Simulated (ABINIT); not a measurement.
# SnS2 (P6_3mc): a self-consistent loop beyond G0W0, cycle by cycle, part 2 of 3

Aim: iterate the self-energy on SnS2 (P6_3mc) and follow the gap from cycle to cycle.

ABINIT 10.8.3; LDA and many-body steps on it, plane waves. Known limits of the many-body steps: not at the basis limit; no spin-orbit coupling; coarse k mesh.

So far. Step 5 (evGW0, cycle 1): Against G0W0 in ABINIT (3×3×1 mesh, 232 bands, screening to 106.1 eV, Godby-Needs plasmon pole), the gap moves by +0.328 eV. This first cycle still uses the starting levels; it takes the full correction, at all points of the mesh, and its linearised value is 2.943 eV. Step 6 (evGW0, cycle 2): Against the cycle before, the gap moves by −0.204 eV.

## (7) evGW0, cycle 3

Level of this step: evGW0 on LDA, plane waves, norm-conserving pseudopotentials (ABINIT).

File run.abi:

```
acell 3*1.0 Angstrom
rprim 
  3.675846880480 -0.000000000020 0.000000000000
  -1.837923440222 3.183376778928 0.000000000000
  0.000000000000 0.000000000000 12.338948620000
ntypat 2
znucl 50 16
natom 6
typat 1 1 2 2 2 2
xred 
  0.333333333333 0.666666666667 0.625000000000
  0.666666666667 0.333333333333 0.125000000000
  0.666666666667 0.333333333333 0.743404120000
  0.333333333333 0.666666666667 0.243404120000
  0.000000000000 0.000000000000 0.006587810000
  0.000000000000 0.000000000000 0.506587810000
pp_dirpath "pseudos"
pseudos "Sn.upf, S.upf"
ecut 38
ngkpt 3 3 1
nshiftk 1
shiftk 0 0 0
kptopt 1
chksymbreak 0
istwfk *1
occopt 1
irdwfk 1
optdriver 4
nband 232
gwcalctyp 10
ecutsigx 38
symsigma 1
nkptgw 3
kptgw 
  0.0000000000 0.0000000000 0.0000000000
  0.3333333333 0.0000000000 0.0000000000
  0.3333333333 0.3333333333 0.0000000000
bdgw 
  23 40
  23 40
  23 40
ecuteps 3.9
irdscr 1
ppmodel 1
irdqps 1
indata_prefix "in"
outdata_prefix "out"
tmpdata_prefix "tmp"
```

Started as:

```sh
$ OMP_NUM_THREADS=1 mpirun -n 4 abinit run.abi > log
```

The program printed:

```text
.Version 10.8.3 of ABINIT. v10.8.2 released Aug 2026.

 Symmetries : space group P6_3 m c (#186); Bravais hP (primitive hexag.)
[... echo of the input left out ...]
== DATASET  1 ==================================================================
-   mpi_nproc: 4, omp_nthreads: 1 (-1 if OMP is not activated)

--- !DatasetInfo
iteration_state: {dtset: 1, }
dimensions: {natom: 6, nkpt: 3, mband: 232, nsppol: 1, nspinor: 1, nspden: 1, mpw: 11033, }
cutoff_energies: {ecut:  38.0, pawecutdg:  -1.0, }
[...]
Convergence of QP corrections
 >>>>> For spin  1 <<<<<
.  kptgw no:  1; Maximum DeltaE = (   0.000   0.000) for band index:  1
.  kptgw no:  2; Maximum DeltaE = (     NaN     NaN) for band index:  1
.  kptgw no:  3; Maximum DeltaE = (   0.015   0.000) for band index: 18

== END DATASET(S) ==============================================================
================================================================================

 -outvars: echo values of variables after computation  --------
           etotal      0.0000000000E+00
            nband         232
             nkpt           3
          spgroup         186
 [... the other variables as echoed above ...]

 Calculation completed.
```

Elapsed: 96 s, on 4 MPI ranks of Arm Neoverse V1, shared host; peak memory 2.3 GiB.

Numbers from this step:

| Quantity | Value |
| --- | --- |
| quasiparticle gap on the points computed | 3.095 eV |
| gap of the density functional on the mesh | 1.805 eV |
| k of the valence top | 0, 0, 0 |
| k of the conduction bottom | 0.3333, 0, 0 |
| least direct quasiparticle gap on the computed points | 3.127 eV |

Against the cycle before, the gap moves by +0.028 eV.

## (8) evGW0, cycle 4

run.abi is that of step 7.

The program printed:

```text
.Version 10.8.3 of ABINIT. v10.8.2 released Aug 2026.

 Symmetries : space group P6_3 m c (#186); Bravais hP (primitive hexag.)
[... echo of the input left out ...]
== DATASET  1 ==================================================================
-   mpi_nproc: 4, omp_nthreads: 1 (-1 if OMP is not activated)

--- !DatasetInfo
iteration_state: {dtset: 1, }
dimensions: {natom: 6, nkpt: 3, mband: 232, nsppol: 1, nspinor: 1, nspden: 1, mpw: 11033, }
cutoff_energies: {ecut:  38.0, pawecutdg:  -1.0, }
[...]
Convergence of QP corrections
 >>>>> For spin  1 <<<<<
.  kptgw no:  1; Maximum DeltaE = (   0.000   0.000) for band index:  1
.  kptgw no:  2; Maximum DeltaE = (     NaN     NaN) for band index:  1
.  kptgw no:  3; Maximum DeltaE = (  -0.001   0.002) for band index:  1

== END DATASET(S) ==============================================================
================================================================================

 -outvars: echo values of variables after computation  --------
           etotal      0.0000000000E+00
            nband         232
             nkpt           3
          spgroup         186
 [... the other variables as echoed above ...]

 Calculation completed.
```

Run time: 96 s. Hardware: 4 MPI ranks; peak memory 2.3 GiB.

Numbers from this step:

* quasiparticle gap on the points computed: 3.091 eV
* gap of the density functional on the mesh: 1.805 eV
* k of the valence top: 0, 0, 0
* k of the conduction bottom: 0.3333, 0, 0
* least direct quasiparticle gap on the computed points: 3.124 eV

Against the cycle before, the gap moves by −0.004 eV.

## (9) Screening, 3×3×1 mesh, 232 bands, screening to 106.1 eV

This step: RPA screening on LDA, plane waves, norm-conserving pseudopotentials.

run.abi, as its differences from that of step 8:

```diff
@@ -27,20 +27,13 @@
 irdwfk 1
-optdriver 4
+optdriver 3
 nband 232
+ecuteps 3.9
+inclvkb 2
+awtr 1
+symchi 1
 gwcalctyp 10
-ecutsigx 38
-symsigma 1
-nkptgw 3
-kptgw 
-  0.0000000000 0.0000000000 0.0000000000
-  0.3333333333 0.0000000000 0.0000000000
-  0.3333333333 0.3333333333 0.0000000000
-bdgw 
-  23 40
-  23 40
-  23 40
-ecuteps 3.9
-irdscr 1
-ppmodel 1
-irdqps 1
+mbpt_sciss 1.284 eV
+nqptdm 1
+qptdm 
+  0 0 0
 indata_prefix "in"
```

The program printed:

```text
.Version 10.8.3 of ABINIT. v10.8.2 released Aug 2026.

 Symmetries : space group P6_3 m c (#186); Bravais hP (primitive hexag.)
[... echo of the input left out ...]
== DATASET  1 ==================================================================
-   mpi_nproc: 4, omp_nthreads: 1 (-1 if OMP is not activated)

--- !DatasetInfo
iteration_state: {dtset: 1, }
dimensions: {natom: 6, nkpt: 3, mband: 232, nsppol: 1, nspinor: 1, nspden: 1, mpw: 11033, }
cutoff_energies: {ecut:  38.0, pawecutdg:  -1.0, }
electrons: {nelect:   6.80000000E+01, charge:   0.00000000E+00, occopt:   1.00000000E+00, tsmear:   1.00000000E-02, }

 SCREENING: Calculation of the susceptibility and dielectric matrices

 Based on a program developped by R.W. Godby, V. Olevano, G. Onida, and L. Reining.
 Incorporated in ABINIT by V. Olevano, G.-M. Rignanese, and M. Torrent.
.Using double precision arithmetic ; gwpc =  8

[... cell and pseudopotentials left out ...]
--------------------------------------------------------------------------------

 ==== K-mesh for the wavefunctions ====
 Number of points in the irreducible wedge :     3
[... list of points left out ...]
 Together with 12 symmetry operations and time-reversal symmetry
 yields     9 points in the full Brillouin Zone.

 ==== Q-mesh for the screening function ====
 Number of points in the irreducible wedge :     3
[... list of points left out ...]
 Together with 12 symmetry operations and time-reversal symmetry
 yields     9 points in the full Brillouin Zone.

 setmesh: FFT mesh size selected  =    24x   24x   90
          total number of points  =        51840

 vcoul_init : cutoff-mode = AUXILIARY_FUNCTION
 q-points for optical limit:   1
     1)      0.000010    0.000020    0.000030

 Dielectric matrix will be calculated only for some
 selected q points provided by the user through the input variables
 nqptdm and qptdm

- screening: taking advantage of time-reversal symmetry
- Maximum band index for partially occupied states nbvw = 34
- Remaining bands to be divided among processors   nbcw = 198
- Number of bands treated by each node ~49

 rdqps: reading QP wavefunctions of the previous step
        looking for file in_QPS
 file not found, 1st iteration initialized with KS eigenelements

 screening : performing a first self-consistency
 update of the energies in W by a scissor operator
 applying a scissor operator of [eV] :   1.284

 Number of electrons calculated from density =   68.0000; Expected =   68.0000
 average of density, n =  0.069789
 r_s =    1.5067
 omega_plasma =   25.4830 [eV]

 calculating chi0 at frequencies [eV] :
  1    0.000000E+00    0.000000E+00
  2    0.000000E+00    2.548296E+01

--------------------------------------------------------------------------------
  q-point number  1        q = ( 0.000000, 0.000000, 0.000000) [r.l.u.]
--------------------------------------------------------------------------------
[... chi0 elements left out ...]
 For q-point:  0.000010 0.000020 0.000030
  dielectric constant =  10.2429
  dielectric constant without local fields =  11.3525

  Average fulfillment of the sum rule on Im[epsilon] for q-point    1 :     71.27  [%]
[... wings left out ...]
== END DATASET(S) ==============================================================
================================================================================

 -outvars: echo values of variables after computation  --------
           etotal      0.0000000000E+00
            nband         232
             nkpt           3
          spgroup         186
 [... the other variables as echoed above ...]

 Calculation completed.
```

Elapsed: 57 s, on 4 MPI ranks; peak memory 1.5 GiB; 3.8 min of CPU time.

This step gave:

| Property | Result |
| --- | --- |
| ε∞ with local fields, on this mesh, along the program's q direction | 10.24 |
| the same without local fields | 11.35 |
| plasma frequency | 25.48 eV |
| plane waves in the screening matrix | 339 |

This screening uses the functional's bands under a rigid shift, the mean opening of the cycle before.

## (10) Screening, 3×3×1 mesh, 232 bands, screening to 106.1 eV

This step: RPA screening on LDA from quasiparticle energies, plane waves, norm-conserving pseudopotentials.

run.abi, as its differences from that of step 9:

```diff
@@ -33,7 +33,8 @@
 symchi 1
+irdqps 1
 gwcalctyp 10
-mbpt_sciss 1.284 eV
-nqptdm 1
+nqptdm 2
 qptdm 
-  0 0 0
+  0.3333333333 0.0000000000 0.0000000000
+  0.3333333333 0.3333333333 0.0000000000
 indata_prefix "in"
```

File mrgscr.stdin:

```
2
merged
q0_SCR
out_SCR
1
```

Started as:

```sh
$ OMP_NUM_THREADS=1 mpirun -n 4 abinit run.abi > log; mrgscr < mrgscr.stdin
```

The program printed:

```text
.Version 10.8.3 of ABINIT. v10.8.2 released Aug 2026.

 Symmetries : space group P6_3 m c (#186); Bravais hP (primitive hexag.)
[... echo of the input left out ...]
== DATASET  1 ==================================================================
-   mpi_nproc: 4, omp_nthreads: 1 (-1 if OMP is not activated)

--- !DatasetInfo
iteration_state: {dtset: 1, }
dimensions: {natom: 6, nkpt: 3, mband: 232, nsppol: 1, nspinor: 1, nspden: 1, mpw: 11033, }
cutoff_energies: {ecut:  38.0, pawecutdg:  -1.0, }
[...]
q-point number  2        q = ( 0.333333, 0.333333, 0.000000) [r.l.u.]
--------------------------------------------------------------------------------
[... chi0 elements left out ...]
  Average fulfillment of the sum rule on Im[epsilon] for q-point    3 :     64.40  [%]

== END DATASET(S) ==============================================================
================================================================================

 -outvars: echo values of variables after computation  --------
           etotal      0.0000000000E+00
            nband         232
             nkpt           3
          spgroup         186
 [... the other variables as echoed above ...]

 Calculation completed.
```

Wall time 26 s (4 MPI ranks); peak memory 1.3 GiB; 1.7 min of CPU time.

This step gave:

| Property | Result |
| --- | --- |
| plasma frequency | 25.48 eV |
| plane waves in the screening matrix | 339 |

This screening reads the quasiparticle levels of the cycle before.

## (11) evGW, cycle 1

This step: evGW on LDA, plane waves, norm-conserving pseudopotentials.

run.abi, as its differences from that of step 10:

```diff
@@ -27,14 +27,20 @@
 irdwfk 1
-optdriver 3
+optdriver 4
 nband 232
-ecuteps 3.9
-inclvkb 2
-awtr 1
-symchi 1
-irdqps 1
 gwcalctyp 10
-nqptdm 2
-qptdm 
+ecutsigx 38
+symsigma 1
+nkptgw 3
+kptgw 
+  0.0000000000 0.0000000000 0.0000000000
   0.3333333333 0.0000000000 0.0000000000
   0.3333333333 0.3333333333 0.0000000000
+bdgw 
+  23 40
+  23 40
+  23 40
+ecuteps 3.9
+irdscr 1
+ppmodel 1
+irdqps 1
 indata_prefix "in"
```

Started as:

```sh
$ OMP_NUM_THREADS=1 mpirun -n 4 abinit run.abi > log
```

The program printed:

```text
.Version 10.8.3 of ABINIT. v10.8.2 released Aug 2026.

 Symmetries : space group P6_3 m c (#186); Bravais hP (primitive hexag.)
[... echo of the input left out ...]
== DATASET  1 ==================================================================
-   mpi_nproc: 4, omp_nthreads: 1 (-1 if OMP is not activated)

--- !DatasetInfo
iteration_state: {dtset: 1, }
dimensions: {natom: 6, nkpt: 3, mband: 232, nsppol: 1, nspinor: 1, nspden: 1, mpw: 11033, }
cutoff_energies: {ecut:  38.0, pawecutdg:  -1.0, }
[...]
Convergence of QP corrections
 >>>>> For spin  1 <<<<<
.  kptgw no:  1; Maximum DeltaE = (   0.000   0.000) for band index:  2
.  kptgw no:  2; Maximum DeltaE = (   0.000   0.000) for band index:  2
.  kptgw no:  3; Maximum DeltaE = (  -0.140   0.013) for band index:  6

== END DATASET(S) ==============================================================
================================================================================

 -outvars: echo values of variables after computation  --------
           etotal      0.0000000000E+00
            nband         232
             nkpt           3
          spgroup         186
 [... the other variables as echoed above ...]

 Calculation completed.
```

It took 96 s on 4 MPI ranks; peak memory 2.3 GiB; 6.4 min of CPU time.

Numbers from this step:

| Property | Result |
| --- | --- |
| quasiparticle gap on the points computed | 3.276 eV |
| gap of the density functional on the mesh | 1.805 eV |
| k of the valence top | 0, 0, 0 |
| k of the conduction bottom | 0.3333, 0, 0 |
| least direct quasiparticle gap on the computed points | 3.303 eV |

Against G0W0 in ABINIT (3×3×1 mesh, 232 bands, screening to 106.1 eV, Godby-Needs plasmon pole), the gap moves by +0.333 eV.

## (12) Screening, 3×3×1 mesh, 232 bands, screening to 106.1 eV

This step: RPA screening on LDA, plane waves, norm-conserving pseudopotentials.

run.abi, as its differences from that of step 11:

```diff
@@ -27,20 +27,13 @@
 irdwfk 1
-optdriver 4
+optdriver 3
 nband 232
+ecuteps 3.9
+inclvkb 2
+awtr 1
+symchi 1
 gwcalctyp 10
-ecutsigx 38
-symsigma 1
-nkptgw 3
-kptgw 
-  0.0000000000 0.0000000000 0.0000000000
-  0.3333333333 0.0000000000 0.0000000000
-  0.3333333333 0.3333333333 0.0000000000
-bdgw 
-  23 40
-  23 40
-  23 40
-ecuteps 3.9
-irdscr 1
-ppmodel 1
-irdqps 1
+mbpt_sciss 1.468 eV
+nqptdm 1
+qptdm 
+  0 0 0
 indata_prefix "in"
```

The program printed:

```text
.Version 10.8.3 of ABINIT. v10.8.2 released Aug 2026.

 Symmetries : space group P6_3 m c (#186); Bravais hP (primitive hexag.)
[... echo of the input left out ...]
== DATASET  1 ==================================================================
-   mpi_nproc: 4, omp_nthreads: 1 (-1 if OMP is not activated)

--- !DatasetInfo
iteration_state: {dtset: 1, }
dimensions: {natom: 6, nkpt: 3, mband: 232, nsppol: 1, nspinor: 1, nspden: 1, mpw: 11033, }
cutoff_energies: {ecut:  38.0, pawecutdg:  -1.0, }
[...]
[... chi0 elements left out ...]
 For q-point:  0.000010 0.000020 0.000030
  dielectric constant =   9.9402
  dielectric constant without local fields =  10.9985

  Average fulfillment of the sum rule on Im[epsilon] for q-point    1 :     71.96  [%]
[... wings left out ...]
== END DATASET(S) ==============================================================
================================================================================

 -outvars: echo values of variables after computation  --------
           etotal      0.0000000000E+00
            nband         232
             nkpt           3
          spgroup         186
 [... the other variables as echoed above ...]

 Calculation completed.
```

Elapsed: 58 s, on 4 MPI ranks; peak memory 1.5 GiB; 3.8 min of CPU time.

This step gave:

| Quantity | Value |
| --- | --- |
| ε∞ with local fields, on this mesh, along the program's q direction | 9.940 |
| the same without local fields | 11.00 |
| plasma frequency | 25.48 eV |
| plane waves in the screening matrix | 339 |

This screening uses the functional's bands under a rigid shift, the mean opening of the cycle before.

(Part 2 of 3 ends here.)

[Paths, hosts, dates, memory and timing lines, banners, echoed tables and standing remarks are left out of the program output.]

[Logs are printed without paths, hosts, clocks, repeated set-up lines and the standing remarks that a program may print on its own settings, such as how far it seeks lower states.]

[Runs of the session that timed out or met a known fault of the program may be left out.]

[Hosts, paths, dates, database ids (printed as entryN), source tags and the programs' standing remarks are cut or masked in the printed files.]

[G0W0 gaps are taken among the corrected bands and points alone; a level outside them can change the order at an edge.]

[Where the unnamed code stands beside ABINIT at settings called matched, ABINIT's density can come from a denser mesh and the files from another edition; pairs whose starting gaps differed by over 0.03 eV were left out, so agreement reads better than it is.]
